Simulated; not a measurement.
# The vacancy V_H in MgH2 (Pbcn) at charge −1, part 3 of 3

One charge state (−1) of a vacancy in MgH2 (Pbcn), run in a cell of 96 host atoms with 1 H taken out.

Plane-wave PAW DFT, PBEsol; relaxation and single points of a defect supercell at fixed charge in a uniform background.

So far. Step 3 (Single point): Under PBEsol at the first k-point of a 2×2×2 shifted mesh, the highest filled state is spread over 11 of 95 atoms, and the lowest empty one, 1.58 eV above it, is spread over 92 of 95 atoms.

### 4. A twin run

Level of this step: plane-wave PAW DFT, PBEsol; relaxation of a defect supercell at fixed charge, one choice changed.

The first relaxation is repeated from another random start, with a change in its input.

Contents of qm1.try0/input.yaml:

```yaml
crystal:
  lattice:
    - [8.95206302, 0.0, 0.0]
    - [0.0, 10.78733776, 0.0]
    - [0.0, 0.0, 9.78929049]
  atoms:
    - { symbol: Mg, position: [0.25, 0.41523406, 0.375] }
    - { symbol: Mg, position: [0.0, 0.33476594, 0.125] }
[... 4 atom lines left out ...]
    - { symbol: H, position: [0.38500207, 0.3030364, 0.46055013] }
[... 25 atom lines left out ...]
    - { symbol: H, position: [0.36499793, 0.5530364, 0.46055013] }
[... 15 atom lines left out ...]
    - { symbol: Mg, position: [0.75, 0.41523406, 0.375] }
[... 5 atom lines left out ...]
    - { symbol: H, position: [0.88500207, 0.3030364, 0.46055013] }
[... 6 atom lines left out ...]
    - { symbol: Mg, position: [0.5, 0.33476594, 0.625] }
[... 2 atom lines left out ...]
    - { symbol: H, position: [0.86499793, 0.4469636, 0.71055013] }
[... 3 atom lines left out ...]
    - { symbol: H, position: [0.61499793, 0.1969636, 0.53944987] }
[... 10 atom lines left out ...]
    - { symbol: H, position: [0.86499793, 0.5530364, 0.46055013] }
[... 2 atom lines left out ...]
    - { symbol: H, position: [0.63500207, 0.5530364, 0.28944987] }
[... 2 atom lines left out ...]
    - { symbol: Mg, position: [0.75, 0.58476594, 0.625] }
[... 6 atom lines left out ...]
    - { symbol: H, position: [0.61499793, 0.6969636, 0.53944987] }
[... 1 atom line left out ...]
    - { symbol: H, position: [0.63500207, 0.5530364, 0.78944987] }
  host:
    repeats: [2, 2, 2]
    atoms:
      - { symbol: Mg, position: [0.5, 0.83046813, 0.75] }
      - { symbol: Mg, position: [0.0, 0.66953187, 0.25] }
      # ... 10 more atoms of the perfect host
total_charge: -1
basis:
  ecutwfc: 420
  xc_grid: 2
hamiltonian:
  xc: pbesol
kpoints:
  mp_grid: { grid: [1, 1, 1], shift: [0.25, 0.25, 0.25] }
scf:
  occupations: { method: fermi_dirac, width: 0.01 }
  max_iter: 80
output:
  forces: true
  charged_corrections:
    epsilon: [4.23, 4.33, 4.34]
    static_epsilon: [11.82, 11.4, 11.83]
    defect_position: [0.635002, 0.446964, 0.53945]
relax:
  f_tol: 0.02
  max_steps: 40
  random_displacement: { amplitude: 0.05, seed: 8040 }
magnetization:
  spin_polarized: true
  initial_magnetization: 2
```

Started as:

```sh
dft run input.yaml --threads 4 --pin off --max-ram 7536MiB --backend cpu --events-out ev --progress --plain --runs-dir out
```

Numbers of over 12 decimals in the logs are rounded to 6 here.

Output:

```text
[...]
Crystal: 95 atoms, lattice volume = 945.341 Å³
Basis set: ecut = 420 eV, 18469 PW (Γ), exchange–correlation on 120×150×144 points (8 copies of the dense FFT grid, shifted against one another)
Bands: 288, of which v1, the nominal top of the filled ones, is band 192 counted from 1 (191 counted from 0)
Symmetry: 1 space group operations
k-points: 1
[...]
Starting moments: Σ|m| = 2 μB on 95 of 95 sites
[...]
SCF iter   1: F=—  HF=-62202.712221 eV  |F-HF|=—  |Δ(HF+E_count)|=         —  Δρ=4.08e-2 (↑4.05e-2 ↓4.08e-2)  dr2=5.58e1  dr2_m=7.23e-2  M=2.000 μB ∫|m|=2.001 μB  β_m=1.00  ethr=3.10e-3  ⟨swp⟩=6.0  Hψ=2644  notcnv=0  defer=96
[...]
spin=Collinear: Resta preconditioning applied to the charge; magnetization (m = ρ↑ − ρ↓) channel mixes plain (no charge-response kernel on spin).
SCF iter   2: F=—  HF=-62192.082205 eV  |F-HF|=—  |Δ(HF+E_count)|=         —  Δρ=2.77e-2 (↑2.72e-2 ↓2.77e-2)  dr2=2.74e1  dr2_m=2.68e-2  M=0.000 μB ∫|m|=0.345 μB  β_m=0.30  ethr=3.10e-3  ⟨swp⟩=2.5  Hψ=740  notcnv=0  defer=181
[...]
SCF iter   8: F=—  HF=-62181.895439 eV  |F-HF|=—  |Δ(HF+E_count)|=   4.05e-3  Δρ=3.70e-4 (↑3.59e-4 ↓3.70e-4)  dr2=5.11e-5  dr2_m=1.13e-3  M=0.000 μB ∫|m|=0.072 μB  β_m=0.30  ethr=1.27e-7  ⟨swp⟩=3.0  Hψ=780  notcnv=0  defer=182
[...]
spin-set hold released at iteration 8 (site moments contracting): the magnetisation degrees of freedom join the quasi-Newton model from the next iteration; the mixer history was flushed
SCF iter   9: F=—  HF=-62181.897956 eV  |F-HF|=—  |Δ(HF+E_count)|=   2.52e-3  Δρ=2.88e-4 (↑2.75e-4 ↓2.88e-4)  dr2=3.40e-5  dr2_m=6.76e-4  M=0.000 μB ∫|m|=0.057 μB  β_m=0.65  ethr=1.33e-8  ⟨swp⟩=3.0  Hψ=538  notcnv=0  defer=182
[...]
SCF iter  12: F=-62181.901735 eV  HF=-62181.901735 eV  |F-HF|=1.19e-7  |Δ(HF+E_count)|=   4.36e-6  Δρ=1.96e-6 (↑1.96e-6 ↓1.90e-6)  dr2=7.43e-9  dr2_m=3.08e-8  M=0.000 μB ∫|m|=0.001 μB  ethr=8.05e-11  ⟨swp⟩=4.0  Hψ=1086  notcnv=0
WARN: the starting moments were not kept: the SCF closed with an absolute magnetisation of 8.6e-4 μB, where they sum to 2 μB in size (95 sites). That is at most 0.1 of that sum. [...]
SCF 1 converged in 12 iterations: F = -62181.901735 eV  dr2 = 7.43e-9
[...]
relax step   1: F+E_penalty+E_count = -62181.90173518 eV  Δ(F+E_penalty+E_count) = +0.000e0 eV  max|allowed force component| = 8.333e-1 eV/Å  Δτ_max = 0.0000 Å  (12 SCF iters, dr2 threshold 1.00e-5 eV, accepted)
[...]
relax step   2: F+E_penalty+E_count = -62182.91019262 eV  Δ(F+E_penalty+E_count) = -1.008e0 eV  max|allowed force component| = 2.014e-1 eV/Å  Δτ_max = 0.1947 Å  (5 SCF iters, dr2 threshold 4.34e-5 eV, accepted)
[...]
relax step   5: F+E_penalty+E_count = -62183.00730417 eV  Δ(F+E_penalty+E_count) = -1.873e-3 eV  max|allowed force component| = 5.531e-3 eV/Å  Δτ_max = 0.0152 Å  (5 SCF iters, accepted)
NSCF: frozen V_eff on 1 k-points
[...]
SCF converged after 5 iterations
Magnetization: 0.0000 μB (192.0000 up, 192.0000 down)
Absolute magnetization: 0.0000 μB (∫|ρ↑−ρ↓|, with the PAW one-centre terms)
[...]
Per-site moments (μB) at R_I (Å): [(-2.6078078312944086e-9, 0.780468), (-2.0095475608766325e-10, 0.785089), (5.668918465236822e-9, 0.779264), [... 92 left out ...]
Free energy (F): -62183.007304 eV
[...]
Internal energy: -62183.007304 eV  (E = F + TS)
E sigma→0 (E₀):  -62183.007304 eV
Fermi energy:    5.304861 eV
[...]
--- Forces (eV/Å), atoms counted from 1 ---
  atom   1  Mg    -0.00298619    -0.00135109    -0.00090185
  atom   2  Mg     0.00039353     0.00083132     0.00036350
  [... 30 atoms left out ...]
  atom  33  H      0.00110082    -0.00131601     0.00168173
  [... 15 atoms left out ...]
  atom  49  Mg     0.00170226    -0.00262923    -0.00553064
  [... 12 atoms left out ...]
  atom  62  Mg    -0.00337489    -0.00072653     0.00066959
  [... 2 atoms left out ...]
  atom  65  H      0.00189648    -0.00025163    -0.00169153
  [... 3 atoms left out ...]
  atom  69  H      0.00313986    -0.00069067     0.00427272
  [... 10 atoms left out ...]
  atom  80  H      0.00219594    -0.00228671     0.00076125
  [... 2 atoms left out ...]
  atom  83  H     -0.00096182    -0.00140914    -0.00132461
  [... 2 atoms left out ...]
  atom  86  Mg     0.00338906     0.00443622     0.00141886
[...]
atom  93  H      0.00061962     0.00027982    -0.00001999
  [... 1 atom left out ...]
  atom  95  H     -0.00176468     0.00105501     0.00033699
  max |Σ_I F_I| component: 2.81e-5 eV/Å
[...]
--- Band table (eV) ---
[...]
--- The result so far, ahead of a search for a lower minimum behind the relaxation; the run's own can be another ---
--- Relaxed structure (5 steps of the walk, 5 accepted, 0 SCFs on fresh bases) ---
  F+E_penalty+E_count = -62183.00730417 eV   max|allowed force component| = 5.531e-3 eV/Å
  atoms:
    - { symbol: Mg, position: [0.250288, 0.413350, 0.376827] }
    - { symbol: Mg, position: [-0.002170, 0.335838, 0.127991] }
[...]
- { symbol: H, position: [0.355749, 0.556438, 0.457687] }
[...]
- { symbol: Mg, position: [0.738323, 0.415455, 0.387163] }
[...]
- { symbol: Mg, position: [0.520242, 0.354305, 0.614789] }
[...]
- { symbol: H, position: [0.874437, 0.451343, 0.720687] }
[...]
- { symbol: H, position: [0.615035, 0.194026, 0.537459] }
[...]
- { symbol: H, position: [0.866313, 0.555372, 0.460010] }
    [... 2 atoms left out ...]
    - { symbol: H, position: [0.634005, 0.553913, 0.287584] }
    [... 2 atoms left out ...]
    - { symbol: Mg, position: [0.741587, 0.576287, 0.622120] }
    [... 6 atoms left out ...]
    - { symbol: H, position: [0.620361, 0.704514, 0.538165] }
    [... 1 atom left out ...]
    - { symbol: H, position: [0.638359, 0.555135, 0.797047] }
    [... 95 atoms left out ...]
```

Elapsed: 2.5 min, on 4 threads of Arm Neoverse V1, shared host; peak memory 2.7 GiB; 9.9 min of CPU time.

The change under test: free moment. Keys that steer the run, such as step limits, occupations and the start, can differ too, as the input shows.

Relaxation path:

```
step  energy less that of the first step (eV)  largest force component (eV/Å)
   1                                   0.0000                          0.8333
   2                                  -1.0085                          0.2014
   3                                  -1.0890                          0.1145
   4                                  -1.1037                          0.0309
   5                                  -1.1056                          0.0055
```

The atoms that moved most (Å, from the sites as typed, ahead of the random displacement, the mean shift of all atoms taken out):

```
atom      dx      dy      dz  length
Mg62   0.180   0.212  -0.103   0.297
Mg49  -0.106   0.004   0.116   0.157
 H65   0.084   0.049   0.096   0.136
Mg86  -0.076  -0.090  -0.031   0.122
 H33  -0.084   0.038  -0.031   0.097
 H93   0.047   0.083  -0.016   0.097
 H23   0.033   0.056  -0.050   0.082
 H95   0.029   0.024   0.071   0.080
```

With the change (free moment) the relaxation ends 0.000 eV below the first, level with it.

The relaxation ends 12 meV an atom lower than the displaced start, with a largest force component of 0.0055 eV/Å. No moment survives the cycle: this start ends non-magnetic.

### 5. Summary of results

| Quantity | Value |
| --- | --- |
| charge | −1 |
| total moment | none, the run has no spin polarisation |
| energy gained in the first finished relaxation of this state as set up | 0.94 eV, from the randomly displaced start |
| largest displacement from the ideal sites | 0.30 Å |
| atoms nearest to the centre | Mg 1.61, Mg 1.80, Mg 1.87, H 2.51, H 2.73, H 2.74, H 2.77, H 2.78, H 2.78 Å |
| correction by place-levels, image charge and alignment (PBEsol) | 0.18 eV |
| highest filled state at the first k-point | spread over 11 of 95 atoms |
| lowest empty state at the first k-point | 1.58 eV above it, spread over 92 of 95 atoms |

**Reading.** At charge −1 the cell relaxes by 0.94 eV from its start (a figure that depends in part on that start) in its first finished relaxation; after the last one (PBEsol) atoms stand up to 0.30 Å from the ideal sites; at the first k-point the highest filled state is spread over 11 of 95 atoms and the lowest empty one lies 1.58 eV above it. place-levels (PBEsol) holds charge −1 at 0 μB, and puts (0/−1) at 2.69 eV above the valence top, with a gap of 3.40 eV. The energy fell by 0.937 eV from the randomly displaced start; against the sites as typed, Mg62 ends farthest off, by 0.30 Å, once the mean shift is taken out. Against a neutral run at the same places, place-levels reads the difference in charge as narrow (1.16 Å where it is widest against the cell, wide from 1.55 Å); the carrier so read can be that of either run. With the change (free moment) the relaxation ends 0.000 eV below the first, level with it. Keep in mind: the images are only 9.0 Å apart; PBEsol makes the gap too small and tends to spread out bound carriers.

[Logs are printed without paths, hosts, clocks, repeated set-up lines and the standing remarks that a program may print on its own settings, such as how far it seeks lower states.]

[Hosts, paths, dates, database ids (printed as entryN), source tags and the programs' standing remarks are cut or masked in the printed files.]

[A defect's name tells the site on which it was built; relaxed atoms can leave that site.]

[For some hosts the program warned that the k-mesh of the response run may be too coarse for force constants and the static dielectric constant; such warnings are not shown here.]
